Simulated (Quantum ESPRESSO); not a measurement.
```cif
data_v
_symmetry_space_group_name_H-M 'Im-3m'
_symmetry_Int_Tables_number 229
_cell_length_a 2.9266
_cell_length_b 2.9266
_cell_length_c 2.9266
_cell_angle_alpha 90.000
_cell_angle_beta 90.000
_cell_angle_gamma 90.000
_cell_volume 25.07
loop_
_atom_site_label
_atom_site_type_symbol
_atom_site_symmetry_multiplicity
_atom_site_Wyckoff_symbol
_atom_site_fract_x
_atom_site_fract_y
_atom_site_fract_z
_atom_site_occupancy
V1 V 2 a 0.00000 0.00000 0.00000 1
_calc_subject 'V (Im-3m): from the cell to the phonon bands'
_calc_method 'DFT LDA, scalar-relativistic, plane waves, PseudoDojo norm-conserving pseudopotentials'
_calc_program 'Quantum ESPRESSO 7.5'
_calc_settings_of_one_run 'cutoff 84 Ry, 16×16×16 k-mesh, Marzari-Vanderbilt occupations, smearing width 0.02 Ry, response threshold 1.00e-18, electron phonon on, 4×4×4 q-mesh'
_calc_notes 'This run has no spin polarisation, although V can carry a moment. These are harmonic frequencies at zero temperature: anharmonic shifts and linewidths and thermal expansion are left out. In a metal the frequencies hang on the k mesh and the smearing, most of all near Kohn anomalies. The runs are without spin polarisation, although the cell has an odd electron count or an open d or f shell, so a magnetic state was not tested. No coupling constant is taken from ph.x, since the sums are unsound here: the spectrum is unstable, unfinished or interpolated from too coarse a mesh.'
_calc_space_group_after_relaxation 'Im-3m'
_calc_volume_per_atom '12.5 Å³'
_calc_q_mesh '4×4×4'
_calc_lowest_mode_on_the_q_mesh_acoustic_ones_at_the_zone_centre_apart '90.6 cm⁻¹'
_calc_imaginary_modes_on_the_q_mesh 'none'
```

Wall times in the study that this comes from, which may hold more runs than are used here (LDA, V, 1 atom), on shared hosts:

| program | run | k-mesh | cutoff | q-mesh | hardware | runs | wall time |
| --- | --- | --- | --- | --- | --- | --- | --- |
| Quantum ESPRESSO's pw.x | SCF | 8×8×8 | 84 Ry | – | 4 MPI ranks of Arm Neoverse V2 | 1 | 1.9 s |
| Quantum ESPRESSO's pw.x | cell relaxation | 16×16×16 | 101 Ry | – | 4 MPI ranks of Arm Neoverse V2 | 1 | 28 s |
| Quantum ESPRESSO's pw.x | SCF | 16×16×16 | 84 Ry | – | 4 MPI ranks of Arm Neoverse V2 | 2 | 6.6 to 6.7 s each |
| Quantum ESPRESSO's pw.x | SCF | 32×32×32 | 84 Ry | – | 4 MPI ranks of Arm Neoverse V2 | 1 | 33 s |
| Quantum ESPRESSO's ph.x | phonons by linear response | 16×16×16 | 84 Ry | 4×4×4 | 4 MPI ranks of Arm Neoverse V2 | 1 | 45 min |
| Quantum ESPRESSO's q2r.x | real-space force constants | 16×16×16 | 84 Ry | 4×4×4 | 1 thread of Arm Neoverse V2 | 1 | 0.48 s |
| Quantum ESPRESSO's matdyn.x | phonon dispersion | 16×16×16 | 84 Ry | 4×4×4 | 1 thread of Arm Neoverse V2 | 1 | 0.47 s |
| Quantum ESPRESSO's matdyn.x | phonon density of states, Eliashberg function | 16×16×16 | 84 Ry | 4×4×4 | 1 thread of Arm Neoverse V2 | 1 | 63 s |

Each time is that of one step. Some steps read the files of earlier runs, which need not all be listed here.

[Host names and launcher messages were left out of these logs when they were recorded.]

[Logs are printed without paths, hosts, clocks, repeated set-up lines and the standing remarks that a program may print on its own settings, such as how far it seeks lower states.]

[Hosts, paths, dates, database ids (printed as entryN), source tags and the programs' standing remarks are cut or masked in the printed files.]
